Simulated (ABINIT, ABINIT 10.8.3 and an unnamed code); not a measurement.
# HgS (P3_221): one GW calculation in two programs

Aim: repeat a many-body step on HgS (P3_221) in a second program.

Calculated with ABINIT 10.8.3 and the unnamed code; PBE and many-body steps on it, plane waves.

## 1. Starting point

It takes space group P3_221 (No. 154, trigonal). Conventional cell: a = 4.431 Å, b = 4.431 Å, c = 9.746 Å, α = 90.00°, β = 90.00°, γ = 120.00°. Nearest to Hg lie 2 S at 2.39 Å. S has 2 Hg at 2.39 Å nearest. Farther neighbours and most contacts between anions are not listed.

Coordinates:

```cif
data_structure
_symmetry_space_group_name_H-M 'P3_221'
_symmetry_Int_Tables_number 154
_cell_length_a 4.4307
_cell_length_b 4.4307
_cell_length_c 9.7456
_cell_angle_alpha 90.000
_cell_angle_beta 90.000
_cell_angle_gamma 120.000
_cell_volume 165.69
loop_
_atom_site_label
_atom_site_type_symbol
_atom_site_symmetry_multiplicity
_atom_site_Wyckoff_symbol
_atom_site_fract_x
_atom_site_fract_y
_atom_site_fract_z
_atom_site_occupancy
Hg1 Hg 3 a 0.24155 0.00000 0.66667 1
S1 S 3 b 0.54349 0.00000 0.16667 1
```

The cell and positions are those that the Materials Project relaxed with its own functionals (PBE, PBE+U or r2SCAN), kept fixed. Spin-orbit coupling is left out unless a step names it.

## 2. Empty states on the mesh, 3×3×2 mesh, 360 bands

This step: ABINIT 10.8.3; DFT, PBE, plane waves, norm-conserving pseudopotentials.

The sums over transitions need many empty states on a uniform mesh; this step solves for them.

The input, run.abi:

```
acell 3*1.0 Angstrom
rprim 
  4.430708136521 0.000000000020 0.000000000000
  -2.215354068278 3.837105802972 0.000000000000
  0.000000000000 0.000000000000 9.745591000000
ntypat 2
znucl 80 16
natom 6
typat 1 1 1 2 2 2
xred 
  0.241550000000 -0.000000000000 0.666666666667
  0.758450000000 0.758450000000 -0.000000000000
  0.000000000000 0.241550000000 0.333333333333
  0.543488000000 -0.000000000000 0.166666666667
  0.456512000000 0.456512000000 0.500000000000
  0.000000000000 0.543488000000 0.833333333333
pp_dirpath "pseudos"
pseudos "Hg.upf, S.upf"
ecut 29
ngkpt 3 3 2
nshiftk 1
shiftk 0 0 0
kptopt 1
chksymbreak 0
iscf -2
irdden 1
istwfk *1
nband 360
nbdbuf 32
tolwfr 1e-09
nstep 60
prtvol 0
indata_prefix "in"
outdata_prefix "out"
tmpdata_prefix "tmp"
```

On the command line:

```bash
> OMP_NUM_THREADS=1 mpirun -n 6 abinit run.abi > log
```

Numbers of over 12 decimals in the logs are rounded to 6 here.

Log:

```text
.Version 10.8.3 of ABINIT. v10.8.2 released Aug 2026.

 Symmetries : space group P3_2 2 1 (#154); Bravais hP (primitive hexag.)
[... echo of the input left out ...]
== DATASET  1 ==================================================================
-   mpi_nproc: 6, omp_nthreads: 1 (-1 if OMP is not activated)

--- !DatasetInfo
iteration_state: {dtset: 1, }
dimensions: {natom: 6, nkpt: 6, mband: 360, nsppol: 1, nspinor: 1, nspden: 1, mpw: 8400, }
cutoff_energies: {ecut:  29.0, pawecutdg:  -1.0, }
[...]
3.08514    3.10074    3.10398    3.10398    3.10843    3.11948    3.11952    3.14131
   3.14927    3.14947    3.15694    3.15891    3.16062    3.16685    3.17538    3.17680
 prteigrs : prtvol=0 or 1, do not print more k-points.

== END DATASET(S) ==============================================================
================================================================================

 -outvars: echo values of variables after computation  --------
            nband         360
             nkpt           6
          spgroup         154
 [... the other variables as echoed above ...]

 Calculation completed.
```

The job ended after 5.3 min (6 MPI ranks of Intel Xeon Platinum 8223CL at 3.00GHz (Skylake/Cascade Lake), shared host; peak memory 0.88 GiB).

This step gave:

| Property | Result |
| --- | --- |
| gap | 1.682 eV |
| k of the valence top | 0, 0, 0.5 |
| k of the conduction bottom | 0, 0, 0 |
| least direct gap | 1.694 eV |
| k points computed | 6 |
| lowest point of the top converged band, above the valence top | 77.2643 eV |

On this mesh the gap is 1.682 eV.

The density comes from a self-consistent run that is not shown.

## 3. Screening, 3×3×2 mesh, 157 bands, screening to 114.3 eV

The RPA dielectric matrix is built and inverted for each q.

This step: RPA screening on PBE, plane waves, norm-conserving pseudopotentials.

run.abi, as its differences from that of step 2:

```diff
@@ -24,10 +24,11 @@
 chksymbreak 0
-iscf -2
-irdden 1
 istwfk *1
-nband 360
-nbdbuf 32
-tolwfr 1e-09
-nstep 60
-prtvol 0
+occopt 1
+irdwfk 1
+optdriver 3
+nband 157
+ecuteps 4.2
+inclvkb 2
+awtr 1
+symchi 1
 indata_prefix "in"
```

On the command line:

```bash
> OMP_NUM_THREADS=1 mpirun -n 8 abinit run.abi > log
```

Log:

```text
.Version 10.8.3 of ABINIT. v10.8.2 released Aug 2026.

 Symmetries : space group P3_2 2 1 (#154); Bravais hP (primitive hexag.)
[... echo of the input left out ...]
== DATASET  1 ==================================================================
-   mpi_nproc: 8, omp_nthreads: 1 (-1 if OMP is not activated)

--- !DatasetInfo
iteration_state: {dtset: 1, }
dimensions: {natom: 6, nkpt: 6, mband: 157, nsppol: 1, nspinor: 1, nspden: 1, mpw: 8400, }
cutoff_energies: {ecut:  29.0, pawecutdg:  -1.0, }
electrons: {nelect:   7.80000000E+01, charge:   0.00000000E+00, occopt:   1.00000000E+00, tsmear:   1.00000000E-02, }

 SCREENING: Calculation of the susceptibility and dielectric matrices

 Based on a program developped by R.W. Godby, V. Olevano, G. Onida, and L. Reining.
 Incorporated in ABINIT by V. Olevano, G.-M. Rignanese, and M. Torrent.
.Using double precision arithmetic ; gwpc =  8

[... cell and pseudopotentials left out ...]
--------------------------------------------------------------------------------

 ==== K-mesh for the wavefunctions ====
 Number of points in the irreducible wedge :     6
[... list of points left out ...]
 Together with  6 symmetry operations and time-reversal symmetry
 yields    18 points in the full Brillouin Zone.

 ==== Q-mesh for the screening function ====
 Number of points in the irreducible wedge :     6
[... list of points left out ...]
 Together with  6 symmetry operations and time-reversal symmetry
 yields    18 points in the full Brillouin Zone.

 setmesh: FFT mesh size selected  =    30x   30x   72
          total number of points  =        64800

 vcoul_init : cutoff-mode = AUXILIARY_FUNCTION
 q-points for optical limit:   1
     1)      0.000010    0.000020    0.000030

- screening: taking advantage of time-reversal symmetry
- Maximum band index for partially occupied states nbvw = 39
- Remaining bands to be divided among processors   nbcw = 118
- Number of bands treated by each node ~14

 Number of electrons calculated from density =   78.0000; Expected =   78.0000
 average of density, n =  0.069761
 r_s =    1.5070
 omega_plasma =   25.4778 [eV]

 calculating chi0 at frequencies [eV] :
  1    0.000000E+00    0.000000E+00
  2    0.000000E+00    2.547781E+01

--------------------------------------------------------------------------------
  q-point number  1        q = ( 0.000000, 0.000000, 0.000000) [r.l.u.]
--------------------------------------------------------------------------------
[... chi0 elements left out ...]
 For q-point:  0.000010 0.000020 0.000030
  dielectric constant =   6.3295
  dielectric constant without local fields =   7.7796

  Average fulfillment of the sum rule on Im[epsilon] for q-point    1 :     56.80  [%]
[... wings left out ...]
  q-point number  2        q = ( 0.333333, 0.000000, 0.000000) [r.l.u.]
--------------------------------------------------------------------------------
[... chi0 elements left out ...]
  Average fulfillment of the sum rule on Im[epsilon] for q-point    2 :     58.77  [%]

 [... 4 further q-points ...]
```

The job ended after 2.6 min (8 MPI ranks; peak memory 4.3 GiB).

Numbers from this step:

```
ε∞ with local fields, on this mesh, along the program's q direction : 6.330
the same without local fields                                       : 7.780
plasma frequency                                                    : 25.48 eV
plane waves in the screening matrix                                 : 461
```

Local fields lower ε∞ by 19 %. On a Γ-centred mesh this coarse the value itself is usually too large, while a short band sum pulls it down.

## 4. ABINIT, norm-conserving, Godby-Needs plasmon pole

The self-energy is evaluated for the states that the input lists, and the levels follow from it, in one-shot runs by the linearised quasiparticle equation.

This step: G0W0 on PBE, plane waves, norm-conserving pseudopotentials.

run.abi, as its differences from that of step 3:

```diff
@@ -27,8 +27,17 @@
 irdwfk 1
-optdriver 3
+optdriver 4
 nband 157
+gwcalctyp 0
+ecutsigx 29
+symsigma 1
+nkptgw 2
+kptgw 
+  0.0000000000 0.0000000000 0.5000000000
+  0.0000000000 0.0000000000 0.0000000000
+bdgw 
+  38 41
+  38 42
 ecuteps 4.2
-inclvkb 2
-awtr 1
-symchi 1
+irdscr 1
+ppmodel 1
 indata_prefix "in"
```

Log:

```text
.Version 10.8.3 of ABINIT. v10.8.2 released Aug 2026.

 Symmetries : space group P3_2 2 1 (#154); Bravais hP (primitive hexag.)
[... echo of the input left out ...]
== DATASET  1 ==================================================================
-   mpi_nproc: 8, omp_nthreads: 1 (-1 if OMP is not activated)

--- !DatasetInfo
iteration_state: {dtset: 1, }
dimensions: {natom: 6, nkpt: 6, mband: 157, nsppol: 1, nspinor: 1, nspden: 1, mpw: 8400, }
cutoff_energies: {ecut:  29.0, pawecutdg:  -1.0, }
electrons: {nelect:   7.80000000E+01, charge:   0.00000000E+00, occopt:   1.00000000E+00, tsmear:   1.00000000E-02, }

 SIGMA: Calculation of the GW corrections

 Based on a program developped by R.W. Godby, V. Olevano, G. Onida, and L. Reining.
 Incorporated in ABINIT by V. Olevano, G.-M. Rignanese, and M. Torrent.
.Using double precision arithmetic ; gwpc =  8

[... cell and pseudopotentials left out ...]
--------------------------------------------------------------------------------

 ==== K-mesh for the wavefunctions ====
 Number of points in the irreducible wedge :     6
[... list of points left out ...]
 Together with  6 symmetry operations and time-reversal symmetry
 yields    18 points in the full Brillouin Zone.

 ==== Q-mesh for screening function ====
 Number of points in the irreducible wedge :     6
[... list of points left out ...]
 Together with  6 symmetry operations and time-reversal symmetry
 yields    18 points in the full Brillouin Zone.

 vcoul_init : cutoff-mode = AUXILIARY_FUNCTION
 q-points for optical limit:   1
     1)      0.000010    0.000020    0.000030
 setmesh: FFT mesh size selected  =    36x   36x   90
          total number of points  =       116640

 Number of electrons calculated from density =   78.0000; Expected =   78.0000
 average of density, n =  0.069761
 r_s =    1.5070
 omega_plasma =   25.4778 [eV]

 === KS Band Gaps ===
  >>>> For spin  1
   Minimum direct gap =   1.6939 [eV], located at k-point      :   0.0000  0.0000  0.0000
   Fundamental gap    =   1.6820 [eV], Top of valence bands at :   0.0000  0.0000  0.5000
                                       Bottom of conduction at :   0.0000  0.0000  0.0000
 SIGMA fundamental parameters:
 PLASMON POLE MODEL  1
 number of plane-waves for SigmaX                 8355
 number of plane-waves for SigmaC and W            461
 number of plane-waves for wavefunctions          8355
 number of bands                                   157
 number of independent spin polarizations            1
 number of spinorial components                      1
 number of k-points in IBZ                           6
 number of q-points in IBZ                           6
 number of symmetry operations                       6
 number of k-points in BZ                           18
 number of q-points in BZ                           18
 number of frequencies for dSigma/dE                 9
 frequency step for dSigma/dE [eV]                0.25
 number of omega for Sigma on real axis              0
 max omega for Sigma on real axis  [eV]           0.00
 zcut for avoiding poles [eV]                     0.10

 EPSILON^-1 parameters (SCR file):
 dimension of the eps^-1 matrix on file            461
 dimension of the eps^-1 matrix used               461
 number of plane-waves for wavefunctions          8355
 number of bands                                   157
 number of q-points in IBZ                           6
 number of frequencies                               2
 number of real frequencies                          1
 number of imag frequencies                          1

 matrix elements of self-energy operator (all in [eV])

 Perturbative Calculation

--- !SelfEnergy_ee
iteration_state: {dtset: 1, }
kpoint     : [   0.000,    0.000,    0.500, ]
spin       : 1
KS_gap     :    2.460
QP_gap     :    3.574
Delta_QP_KS:    1.114
data: !SigmaeeData |
     Band     E0 <VxcDFT>   SigX SigC(E0)      Z dSigC/dE  Sig(E)    E-E0       E
       38   3.629 -14.222 -17.148   2.623   0.781  -0.280 -14.459  -0.237   3.393
       39   3.629 -14.222 -17.148   2.623   0.781  -0.280 -14.459  -0.237   3.393
       40   6.089 -13.891 -10.136  -2.661   0.803  -0.246 -13.013   0.878   6.967
       41   6.089 -13.891 -10.136  -2.661   0.803  -0.246 -13.013   0.878   6.967

--- !SelfEnergy_ee
iteration_state: {dtset: 1, }
kpoint     : [   0.000,    0.000,    0.000, ]
spin       : 1
KS_gap     :    1.694
QP_gap     :    2.746
Delta_QP_KS:    1.052
data: !SigmaeeData |
     Band     E0 <VxcDFT>   SigX SigC(E0)      Z dSigC/dE  Sig(E)    E-E0       E
       38   3.618 -14.136 -17.051   2.615   0.781  -0.281 -14.370  -0.234   3.384
       39   3.618 -14.136 -17.051   2.615   0.781  -0.281 -14.370  -0.234   3.384
       40   5.311 -14.417 -11.225  -2.174   0.804  -0.244 -13.599   0.818   6.130
       41   7.068 -11.664  -7.638  -3.113   0.813  -0.229 -10.921   0.743   7.810
       42   7.068 -11.664  -7.638  -3.113   0.813  -0.229 -10.921   0.743   7.810

== END DATASET(S) ==============================================================
================================================================================

 -outvars: echo values of variables after computation  --------
           etotal      0.0000000000E+00
            nband         157
             nkpt           6
          spgroup         154
 [... the other variables as echoed above ...]

 Calculation completed.
```

The job ended after 19 s (8 MPI ranks; peak memory 2.6 GiB).

Numbers from this step:

```
G0W0 gap on the points computed              : 2.737 eV
starting gap on the mesh                     : 1.682 eV
k of the valence top                         : 0, 0, 0.5
k of the conduction bottom                   : 0, 0, 0
Z at the valence top                         : 0.781
Z at the conduction bottom                   : 0.804
least direct G0W0 gap on the computed points : 2.746 eV
```

The gap on the mesh goes from 1.68 eV to 2.74 eV, a correction of +1.06 eV.

[end of part 1 of 2]

[Paths, hosts, dates, memory and timing lines, banners, echoed tables and standing remarks are left out of the program output.]

[Logs are printed without paths, hosts, clocks, repeated set-up lines and the standing remarks that a program may print on its own settings, such as how far it seeks lower states.]

[Runs of the session that timed out or met a known fault of the program may be left out.]

[Hosts, paths, dates, database ids (printed as entryN), source tags and the programs' standing remarks are cut or masked in the printed files.]

[G0W0 gaps are taken among the corrected bands and points alone; a level outside them can change the order at an edge.]

[Where the unnamed code stands beside ABINIT at settings called matched, ABINIT's density can come from a denser mesh and the files from another edition; pairs whose starting gaps differed by over 0.03 eV were left out, so agreement reads better than it is.]
